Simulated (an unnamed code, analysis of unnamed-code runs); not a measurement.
Computed results, one entry a study.

## An added hole started on Cl in VClO (Pmmn)

The cell holds 48 atoms: 16 V, 16 Cl and 16 O. Its edges and angles: a = 10.077 Å, b = 10.077 Å, c = 8.349 Å, α = 90.0°, β = 90.0°, γ = 82.7°. It derives from VClO (space group Pmmn). Nearest the centre at fractional (0.375, 0.625, 0.314): Cl43 at 1.66 Å, Cl20 at 1.67 Å, V14 at 1.68 Å, O24 at 2.97 Å, O47 at 2.99 Å, O22 at 3.37 Å, O45 at 3.44 Å, Cl41 at 3.60 Å. The cell carries charge +1.

| Property | Result |
| --- | --- |
| method | plane-wave PAW DFT, PBEsol+U; relaxation of all atoms of a supercell at fixed charge in a uniform background; PAW set soft_1 (and 2 further levels or steps) |
| program | unnamed code and analysis of the unnamed code runs 0.2.0 |
| settings of one run | cutoff 420 eV, 1×1×1 k-mesh, smearing width 0.01 eV, sites (42, 19), host order antiferromagnetic in the unit cell, high spin, PAW set soft 1, cell from the host's, relaxed in a run of its own, Hubbard terms V d U_eff 4 eV; Cl p U_eff 6 eV |
| cost | 2 runs, 3.6 min in all on 4 threads of Intel Xeon at 2.60GHz (Ice Lake), shared host (the runs of this entry) |
| notes | The cell carries charge +1 in a uniform background. The run is spin-polarised, with a total moment of 1.00 μB a cell (absolute 32.56). One k-point samples the zone, so gaps and level spacings can miss the band edges. Keep in mind: sampling at the zone centre alone can move energies of charged and open-shell states by tenths of an eV or more in cells of this size; the images are only 8.3 Å apart; gap and trapping depend on the U chosen (V d 4.0 eV, Cl p 6.0 eV). |
| carrier trapped on the chosen site | no |
| size of the moment change on that site | 0.00 μB |

With PBEsol+U (4, 6 eV) (V d 4.0 eV, Cl p 6.0 eV) the hole does not stay on the chosen Cl atom: it moves to V4, so no hop between such sites was computed. The magnetic order was assumed and need not be the ground state; parallel spins on neighbours help a carrier to spread. The search for lower electronic states was switched off. The largest change of moment is on V, not on Cl: at this level the hole prefers other orbitals than those of the trial site.

[Hosts, paths, dates, database ids (printed as entryN), source tags and the programs' standing remarks are cut or masked in the printed files.]
